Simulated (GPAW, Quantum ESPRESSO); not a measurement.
# Near-edge structure at the O K edge of LaTiO3 (Pm-3m)

Aim: the near-edge shape at the O K edge of LaTiO3 (Pm-3m), and what the core hole does to it.

Main program and level: GPAW 26.7.0; X-ray absorption from dipole matrix elements to empty bands, plane-wave PAW LDA, without spin-orbit coupling.

Report form: the programs' logs are mostly left out.

**1. The structure**

It takes space group Pm-3m (No. 221, cubic). The conventional cell has a = 3.920 Å, b = 3.920 Å, c = 3.920 Å, α = 90.00°, β = 90.00°, γ = 90.00°. Nearest to La lie 12 O at 2.77 Å. Nearest to Ti lie 6 O at 1.96 Å. Nearest to O lie 2 Ti at 1.96 Å and 4 La at 2.77 Å. Farther neighbours and most contacts between anions are not listed.

As a file:

```xyz
5
Lattice="3.9200 0.0000 0.0000 0.0000 3.9200 0.0000 0.0000 0.0000 3.9200" Properties=species:S:1:pos:R:3 pbc="T T T"
La    0.0000    0.0000    0.0000
Ti    1.9600    1.9600    1.9600
O     1.9600    0.0000    1.9600
O     0.0000    1.9600    1.9600
O     1.9600    1.9600    0.0000
```

**2. Ground state of the crystal**

The ground state comes first: it tells whether the system has a gap, which decides how the excited electron is treated.

The input, scf.py:

```python
import numpy as np
from ase import Atoms
from ase.parallel import parprint, paropen
from gpaw import GPAW, PW, FermiDirac, Mixer, MixerDif, setup_paths
from gpaw.test import gen
setup_paths.insert(0, '.')
gen('O', name='nch1s', xcname='LDA', corehole=(1, 0, 0), write_xml=True)
from gpaw.mpi import world
world.barrier()

atoms = Atoms('LaTiO3',
    cell=[[3.92, 0, 0],
     [0, 3.92, 0],
     [0, 0, 3.92]],
    scaled_positions=[[0, 0, 0],
     [0.5, 0.5, 0.5],
     [0.5, 0, 0.5],
     [0, 0.5, 0.5],
     [0.5, 0.5, 0]],
    pbc=True)
atoms.calc = calc = GPAW(legacy_gpaw=True, mode=PW(500, force_complex_dtype=True), xc='LDA', setups={2: 'nch1s'},
    kpts={'size': (6, 6, 6), 'gamma': True}, occupations=FermiDirac(0.05),
    charge=0, mixer=Mixer(0.1, 5, 50), maxiter=150,
    convergence={'density': 0.0001, 'eigenstates': 1e-6}, txt='scf.txt')
energy = atoms.get_potential_energy() + calc.get_reference_energy()
ef = calc.get_fermi_level()
out = dict(energy=energy, fermi=ef, forces=atoms.get_forces().tolist())
parprint(f'all-electron energy {energy:.4f} eV, Fermi level {ef:.4f} eV')
ev = np.array([[calc.get_eigenvalues(k, s) for k in range(len(calc.get_ibz_k_points()))] for s in range(calc.get_number_of_spins())])
out['homo'], out['lumo'], out['counts'] = ev[ev < ef].max(), ev[ev > ef].min(), sorted(set((ev < ef).sum((0, 2)).tolist()))
out['filled'] = (ev[:, 0] < ef).sum(1).tolist()
import json
with paropen('out.json', 'w') as f:
    json.dump(out, f)
```

Run with:

```bash
$ OMP_NUM_THREADS=1 mpirun -n 8 gpaw python scf.py
```

The mesh shows no gap, so the system is treated as a metal and the core electron is put at the Fermi level (neutral cell).

**3. Spectrum without a core hole, O atom 3**

This cheap baseline ignores the attraction of the hole: it shows the absorber's empty states as they are in the ground state. The data set with a hole of occupation 0 only carries the core orbital.

The absorber has 2 Ti at 1.96 Å (linear, site symmetry 4/mmm).

The input, xas.py:

```python
import numpy as np
from ase import Atoms
from ase.parallel import parprint, paropen
from gpaw import GPAW, PW, FermiDirac, Mixer, MixerDif, setup_paths
from gpaw.test import gen
setup_paths.insert(0, '.')
gen('O', name='nch1s', xcname='LDA', corehole=(1, 0, 0), write_xml=True)
from gpaw.mpi import world
world.barrier()

atoms = Atoms('LaTiO3',
    cell=[[3.92, 0, 0],
     [0, 3.92, 0],
     [0, 0, 3.92]],
    scaled_positions=[[0, 0, 0],
     [0.5, 0.5, 0.5],
     [0.5, 0, 0.5],
     [0, 0.5, 0.5],
     [0.5, 0.5, 0]],
    pbc=True)
atoms.calc = calc = GPAW(legacy_gpaw=True, mode=PW(500, force_complex_dtype=True), xc='LDA', setups={2: 'nch1s'},
    kpts={'size': (9, 9, 9), 'gamma': True}, occupations=FermiDirac(0.1),
    charge=0, mixer=Mixer(0.1, 5, 50), maxiter=150,
    convergence={'density': 0.0001, 'eigenstates': 1e-6}, txt='scf.txt')
energy = atoms.get_potential_energy() + calc.get_reference_energy()
ef = calc.get_fermi_level()
out = dict(energy=energy, fermi=ef, forces=atoms.get_forces().tolist())
parprint(f'all-electron energy {energy:.4f} eV, Fermi level {ef:.4f} eV')
ev = np.array([[calc.get_eigenvalues(k, s) for k in range(len(calc.get_ibz_k_points()))] for s in range(calc.get_number_of_spins())])
out['homo'], out['lumo'], out['counts'] = ev[ev < ef].max(), ev[ev > ef].min(), sorted(set((ev < ef).sum((0, 2)).tolist()))
out['filled'] = (ev[:, 0] < ef).sum(1).tolist()

from ase.units import Ha
from gpaw.xas import dipole_matrix_elements
nb = int(calc.get_number_of_electrons() / 2) + 49
top, nb = nb, nb + 8 + nb // 12
nscf = calc.fixed_density(kpts={'size': (8, 8, 8), 'gamma': True}, nbands=nb,
    convergence={'bands': top, 'eigenstates': 5e-3}, maxiter=60, txt='nscf.txt')
cell = atoms.cell.array
ops = [cell.T @ U.T @ np.linalg.inv(cell.T) for U in nscf.wfs.kd.symmetry.op_scc]
E = np.arange(-25, 34, 0.1)
fwhm = np.interp(E, [4, 25], [0.9, 3.5])
Y, X, zero, highest = 0, 0, 1e9, 1e9
for spin in range(nscf.get_number_of_spins()):
    wfs = nscf.wfs
    mine = wfs.bd.get_slice()  # this rank's bands
    A = dipole_matrix_elements(wfs.setups[2])
    eps = np.zeros((wfs.kd.nibzkpts, nb))
    d = np.zeros((3, A.shape[1], wfs.kd.nibzkpts, nb), complex)
    for kpt in wfs.kpt_u:
        if kpt.s == spin and 2 in kpt.P_ani:
            eps[kpt.k, mine] = kpt.eps_n * Ha
            d[:, :, kpt.k, mine] = (kpt.weight * wfs.nspins / 2) ** 0.5 * np.inner(A, kpt.P_ani[2])
    world.sum(eps)
    world.sum(d)
    T = np.einsum('amkn,bmkn->abkn', d, d.conj()).real
    T = sum(np.einsum('ai,ijkn,bj->abkn', R, T, R) for R in ops) / len(ops)
    empty = eps > ef
    zero, highest = min(zero, eps[empty].min()), min(highest, eps[:, top - 1].min())
    lines = [(eps, T, empty)] if spin == 0 else lines + [(eps, T, empty)]
for eps, T, empty in lines:
    f = np.einsum('aakn->akn', T).reshape(3, -1)
    x = eps.ravel() - zero
    w = np.interp(x, E, fwhm) / 2.35482
    g = np.exp(-0.5 * ((E[:, None] - x) / w) ** 2) / (w * (2 * np.pi) ** 0.5)
    Y = Y + (f * empty.ravel()) @ g.T
    X = X + (f * ~empty.ravel()) @ g.T
out.update(E=E.round(2).tolist(), xas=Y.tolist(), xes=X.tolist(), zero=zero, valid=highest - zero, nk=len(eps), nb=nb)
for i in range(0, len(E), 10):
    parprint(f'{E[i]:7.2f}', *(f'{v:10.3e}' for v in Y[:, i]))
import json
with paropen('out.json', 'w') as f:
    json.dump(out, f)
```

Run with:

```bash
$ OMP_NUM_THREADS=1 mpirun -n 8 gpaw python xas.py
```

The O K spectrum, O atom 3, no core hole (energy from the lowest empty level; intensity scaled to a mean of 1 over the first 20 eV):

```
E (eV)  intensity
  -2.0       0.00
  -1.0       0.00
   0.0       0.33
   1.0       1.28
   2.0       1.27
   3.0       1.68
   4.0       2.45
   5.0       1.35
   6.0       0.76
   7.0       0.43
   8.0       0.57
   9.0       0.40
  10.0       0.55
  11.0       0.86
  12.0       1.23
  13.0       1.43
  14.0       1.29
  15.0       0.91
  16.0       0.69
  17.0       0.70
  18.0       0.75
  19.0       0.74
  20.0       0.64
  21.0       0.52
  22.0       0.42
  23.0       0.34
  24.0       0.31
  25.0       0.33
  26.0       0.41
  27.0       0.54
  28.0       0.67
  29.0       0.78
```

Main maxima below 24 eV (height): 1.5 eV (1.71), 4.1 eV (2.46), 8.1 eV (0.57), 13.1 eV (1.43) and 18.4 eV (0.76). A K edge sees empty p states; the first features are O p mixed into the empty d states of the Ti neighbours, and the broad ones above probably into the cations' higher empty bands.

The same matrix elements for filled bands give the O K emission of O atom 3 (ground-state approximation; energy from the lowest empty level, largest value 1):

```csv
E (eV),emission
-24.00,0.00
-23.25,0.00
-22.50,0.00
-21.75,0.00
-21.00,0.00
-20.25,0.00
-19.50,0.00
-18.75,0.00
-18.00,0.00
-17.25,0.01
-16.50,0.00
-15.75,0.00
-15.00,0.00
-14.25,0.00
-13.50,0.00
-12.75,0.00
-12.00,0.00
-11.25,0.00
-10.50,0.00
-9.75,0.00
-9.00,0.00
-8.25,0.11
-7.50,0.48
-6.75,0.96
-6.00,0.61
-5.25,0.69
-4.50,0.94
-3.75,0.32
-3.00,0.01
-2.25,0.00
-1.50,0.00
-0.75,0.01
0.00,0.01
0.75,0.00
1.50,0.00
2.25,0.00
3.00,0.00
```

Emission maxima: -6.6 eV (1.00) and -4.6 eV (0.96).

**4. Supercell without a hole, the energy reference**

The photon energy needs a difference of total energies, so the cell and mesh of the coming hole run are first run without a hole.

Edit scf.py of step 2 so:

```diff
@@ -10,14 +10,29 @@
 
-atoms = Atoms('LaTiO3',
-    cell=[[3.92, 0, 0],
-     [0, 3.92, 0],
-     [0, 0, 3.92]],
+atoms = Atoms('La4Ti4O12',
+    cell=[[3.92, 3.92, 3.92],
+     [-3.92, 3.92, -3.92],
+     [-3.92, -3.92, 3.92]],
     scaled_positions=[[0, 0, 0],
+     [0, 0.5, 0.5],
+     [0.5, 0, 0.5],
+     [0.5, 0.5, 0],
+     [0.5, 0, 0],
      [0.5, 0.5, 0.5],
-     [0.5, 0, 0.5],
-     [0, 0.5, 0.5],
-     [0.5, 0.5, 0]],
+     [0, 0, 0.5],
+     [0, 0.5, 0],
+     [0.25, 0.75, 0],
+     [0.25, 0.25, 0.5],
+     [0.75, 0.75, 0.5],
+     [0.75, 0.25, 0],
+     [0.5, 0.25, 0.25],
+     [0.5, 0.75, 0.75],
+     [0, 0.25, 0.75],
+     [0, 0.75, 0.25],
+     [0.25, 0, 0.75],
+     [0.25, 0.5, 0.25],
+     [0.75, 0, 0.25],
+     [0.75, 0.5, 0.75]],
     pbc=True)
-atoms.calc = calc = GPAW(legacy_gpaw=True, mode=PW(500, force_complex_dtype=True), xc='LDA', setups={2: 'nch1s'},
-    kpts={'size': (6, 6, 6), 'gamma': True}, occupations=FermiDirac(0.05),
+atoms.calc = calc = GPAW(legacy_gpaw=True, mode=PW(500, force_complex_dtype=True), xc='LDA', setups={8: 'nch1s'},
+    kpts={'size': (5, 5, 5), 'gamma': True}, occupations=FermiDirac(0.1),
     charge=0, mixer=Mixer(0.1, 5, 50), maxiter=150,
```

Run with:

```bash
$ OMP_NUM_THREADS=1 mpirun -n 8 gpaw python scf.py
```

Reference energy: -1040969.670 eV with the cores included.

**5. Spectrum with XCH, O atom 3**

The holes are 6.8 Å apart. In GPAW the data set carries the hole's charge, so charge=0 means a charged cell and charge=-1 a neutral one. The excited electron is kept in the cell, where it fills the lowest empty states and screens the hole. After the field has converged, empty bands are computed with the density fixed and the dipole matrix elements are summed.

Edit xas.py of step 3 so:

```diff
@@ -6,3 +6,3 @@
 setup_paths.insert(0, '.')
-gen('O', name='nch1s', xcname='LDA', corehole=(1, 0, 0), write_xml=True)
+gen('O', name='fch1s', xcname='LDA', corehole=(1, 0, 1), write_xml=True)
 from gpaw.mpi import world
@@ -10,15 +10,30 @@
 
-atoms = Atoms('LaTiO3',
-    cell=[[3.92, 0, 0],
-     [0, 3.92, 0],
-     [0, 0, 3.92]],
+atoms = Atoms('La4Ti4O12',
+    cell=[[3.92, 3.92, 3.92],
+     [-3.92, 3.92, -3.92],
+     [-3.92, -3.92, 3.92]],
     scaled_positions=[[0, 0, 0],
+     [0, 0.5, 0.5],
+     [0.5, 0, 0.5],
+     [0.5, 0.5, 0],
+     [0.5, 0, 0],
      [0.5, 0.5, 0.5],
-     [0.5, 0, 0.5],
-     [0, 0.5, 0.5],
-     [0.5, 0.5, 0]],
+     [0, 0, 0.5],
+     [0, 0.5, 0],
+     [0.25, 0.75, 0],
+     [0.25, 0.25, 0.5],
+     [0.75, 0.75, 0.5],
+     [0.75, 0.25, 0],
+     [0.5, 0.25, 0.25],
+     [0.5, 0.75, 0.75],
+     [0, 0.25, 0.75],
+     [0, 0.75, 0.25],
+     [0.25, 0, 0.75],
+     [0.25, 0.5, 0.25],
+     [0.75, 0, 0.25],
+     [0.75, 0.5, 0.75]],
     pbc=True)
-atoms.calc = calc = GPAW(legacy_gpaw=True, mode=PW(500, force_complex_dtype=True), xc='LDA', setups={2: 'nch1s'},
-    kpts={'size': (9, 9, 9), 'gamma': True}, occupations=FermiDirac(0.1),
-    charge=0, mixer=Mixer(0.1, 5, 50), maxiter=150,
+atoms.calc = calc = GPAW(legacy_gpaw=True, mode=PW(500, force_complex_dtype=True), xc='LDA', setups={8: 'fch1s'},
+    kpts={'size': (5, 5, 5), 'gamma': True}, occupations=FermiDirac(0.1),
+    charge=-1, mixer=Mixer(0.1, 5, 50), maxiter=150,
     convergence={'density': 0.0001, 'eigenstates': 1e-6}, txt='scf.txt')
@@ -34,5 +49,5 @@
 from gpaw.xas import dipole_matrix_elements
-nb = int(calc.get_number_of_electrons() / 2) + 49
+nb = int(calc.get_number_of_electrons() / 2) + 186
 top, nb = nb, nb + 8 + nb // 12
-nscf = calc.fixed_density(kpts={'size': (8, 8, 8), 'gamma': True}, nbands=nb,
+nscf = calc.fixed_density(kpts={'size': (6, 6, 6), 'gamma': True}, nbands=nb,
     convergence={'bands': top, 'eigenstates': 5e-3}, maxiter=60, txt='nscf.txt')
@@ -40,3 +55,3 @@
 ops = [cell.T @ U.T @ np.linalg.inv(cell.T) for U in nscf.wfs.kd.symmetry.op_scc]
-E = np.arange(-25, 34, 0.1)
+E = np.arange(-6, 34, 0.1)
 fwhm = np.interp(E, [4, 25], [0.9, 3.5])
@@ -46,3 +61,3 @@
     mine = wfs.bd.get_slice()  # this rank's bands
-    A = dipole_matrix_elements(wfs.setups[2])
+    A = dipole_matrix_elements(wfs.setups[8])
     eps = np.zeros((wfs.kd.nibzkpts, nb))
@@ -50,5 +65,5 @@
     for kpt in wfs.kpt_u:
-        if kpt.s == spin and 2 in kpt.P_ani:
+        if kpt.s == spin and 8 in kpt.P_ani:
             eps[kpt.k, mine] = kpt.eps_n * Ha
-            d[:, :, kpt.k, mine] = (kpt.weight * wfs.nspins / 2) ** 0.5 * np.inner(A, kpt.P_ani[2])
+            d[:, :, kpt.k, mine] = (kpt.weight * wfs.nspins / 2) ** 0.5 * np.inner(A, kpt.P_ani[8])
     world.sum(eps)
```

Run with:

```bash
$ OMP_NUM_THREADS=1 mpirun -n 8 gpaw python xas.py
```

The O K spectrum, O atom 3, excited-electron core hole (neutral cell) (energy from the lowest empty level; intensity scaled to a mean of 1 over the first 20 eV):

```csv
E (eV),intensity
-2.0,0.00
-1.5,0.00
-1.0,0.00
-0.5,0.07
0.0,0.52
0.5,1.49
1.0,2.13
1.5,1.55
2.0,1.00
2.5,1.63
3.0,2.06
3.5,1.91
4.0,1.70
4.5,1.17
5.0,0.80
5.5,0.60
6.0,0.40
6.5,0.35
7.0,0.44
7.5,0.56
8.0,0.58
8.5,0.49
9.0,0.49
9.5,0.62
10.0,0.88
10.5,1.25
11.0,1.59
11.5,1.69
12.0,1.56
12.5,1.37
13.0,1.21
13.5,1.06
14.0,0.89
14.5,0.73
15.0,0.63
15.5,0.61
16.0,0.65
16.5,0.71
17.0,0.76
17.5,0.79
18.0,0.80
18.5,0.78
19.0,0.72
19.5,0.65
20.0,0.57
20.5,0.52
21.0,0.47
21.5,0.43
22.0,0.40
22.5,0.38
23.0,0.37
23.5,0.38
24.0,0.40
24.5,0.44
25.0,0.50
25.5,0.57
26.0,0.65
26.5,0.74
27.0,0.83
27.5,0.91
28.0,0.97
28.5,1.02
29.0,1.04
29.5,1.05
30.0,1.05
```

Main maxima below 24 eV (height): 1.0 eV (2.13), 3.0 eV (2.06), 7.8 eV (0.59), 11.4 eV (1.69) and 17.9 eV (0.80). 

The total-energy difference is 535.33 eV. One term is added: -8.83 eV, since the hole is spin-paired here and a spin-polarised one costs that much less in the free atom (computed apart). The photon energy is then 526.50 eV. The functional leaves an error in such absolute values: in the free atom LDA prices this hole 4.1 eV below PBE (computed apart), and PBE is itself good to a few eV.

**6. With and without the hole**

Both curves are counted from their own zero, so only the shift of weight within the empty states shows.

```csv
E (eV),no hole,XCH
-2.0,0.00,0.00
-1.0,0.00,0.00
0.0,0.33,0.52
1.0,1.28,2.13
2.0,1.27,1.00
3.0,1.68,2.06
4.0,2.45,1.70
5.0,1.35,0.80
6.0,0.76,0.40
7.0,0.43,0.44
8.0,0.57,0.58
9.0,0.40,0.49
10.0,0.55,0.88
11.0,0.86,1.59
12.0,1.23,1.56
13.0,1.43,1.21
14.0,1.29,0.89
15.0,0.91,0.63
16.0,0.69,0.65
17.0,0.70,0.76
18.0,0.75,0.80
19.0,0.74,0.72
20.0,0.64,0.57
21.0,0.52,0.47
22.0,0.42,0.40
23.0,0.34,0.37
24.0,0.31,0.40
25.0,0.33,0.50
26.0,0.41,0.65
27.0,0.54,0.83
28.0,0.67,0.97
29.0,0.78,1.04
```

With each curve scaled to its own mean, the area from −2 to 6 eV with the hole is 8.4 against 8.9, and the centre of weight from −1 to 20 eV moves by -0.2 eV (first and strongest maxima below 20 eV: 1.5 eV (1.71), 4.1 eV (2.46) and 13.1 eV (1.43) without the hole, 1.0 eV (2.13), 3.0 eV (2.06) and 11.4 eV (1.69) with it); the shape changes all the same, by 34 % r.m.s.

**7. Runs not followed above**

These runs aren't followed: redraws of a spectrum that repeat one shown, runs with a planted fault or a state judged unsound, or a program's part that gave no sound spectrum.

| program | step | status | elapsed |
| --- | --- | --- | --- |
| Quantum ESPRESSO | ground state | converged | 35 s |
| Quantum ESPRESSO | no core hole | converged | 2.9 min |
| Quantum ESPRESSO | no core hole, redrawn | converged | 11 s |
| Quantum ESPRESSO | supercell ground state | converged | 6.8 min |
| Quantum ESPRESSO | core-hole potential | converged | 0.66 s |
| Quantum ESPRESSO | supercell with XCH | converged | 8.1 min |
| Quantum ESPRESSO | spectrum with XCH | timeout | 13 min |
| Quantum ESPRESSO | supercell with XCH | timeout | 6.3 min |

**8. Outcome**

* absorber and edge: O K, atom 3 of the ground-state input (counted from 1)
* surroundings: 2 Ti at 1.96 Å (linear, site symmetry 4/mmm)
* highest intensity below 16 eV: 1.0 eV above the zero, height 2.13
* photon energy of the zero, with the added terms: 526.5 eV (raw 535.3 eV; LDA puts this hole about 4 eV below PBE, itself good to a few eV)

What this shows: The O K edge of atom 3, with 2 Ti at 1.96 Å (linear, site symmetry 4/mmm), has its highest intensity of the first 16 eV at 1.0 eV above the zero, near 527 eV in photon energy (LDA puts this hole about 4 eV below PBE, itself good to a few eV), 2.1 times the mean level of the first 20 eV (Gaussian full width 0.9 eV up to 4 eV, rising linearly to 3.5 eV at 25 eV). With each curve scaled to its own mean, the area from −2 to 6 eV with the hole is 8.4 against 8.9, and the centre of weight from −1 to 20 eV moves by -0.2 eV (first and strongest maxima below 20 eV: 1.5 eV (1.71), 4.1 eV (2.46) and 13.1 eV (1.43) without the hole, 1.0 eV (2.13), 3.0 eV (2.06) and 11.4 eV (1.69) with it); the shape changes all the same, by 34 % r.m.s. The same cell was also set up in Quantum ESPRESSO; that part failed, was judged unsound or used a data set known to give false states; its runs are listed without their results. 1 further run of this session is left out of this account as redundant. The primitive cell holds an odd number of electrons, so a spin-paired run has to come out metallic; that is right for a metal, but some such compounds are magnetic or distorted insulators. The structure is a published determination, not relaxed.

[Logs are printed without paths, hosts, clocks, repeated set-up lines and the standing remarks that a program may print on its own settings, such as how far it seeks lower states.]

[Hosts, paths, dates, database ids (printed as entryN), source tags and the programs' standing remarks are cut or masked in the printed files.]

[Lists of maxima count a maximum above −3 eV only where it reaches 4 % of the highest in the window and stands out from its surroundings by 2 % of it (1.5 % where it reaches 55 %); shoulders and weaker maxima are passed over, and of the rest the first, up to two pre-edge ones and the few strongest are named.]

[This study's Quantum ESPRESSO runs used version 7.5.]
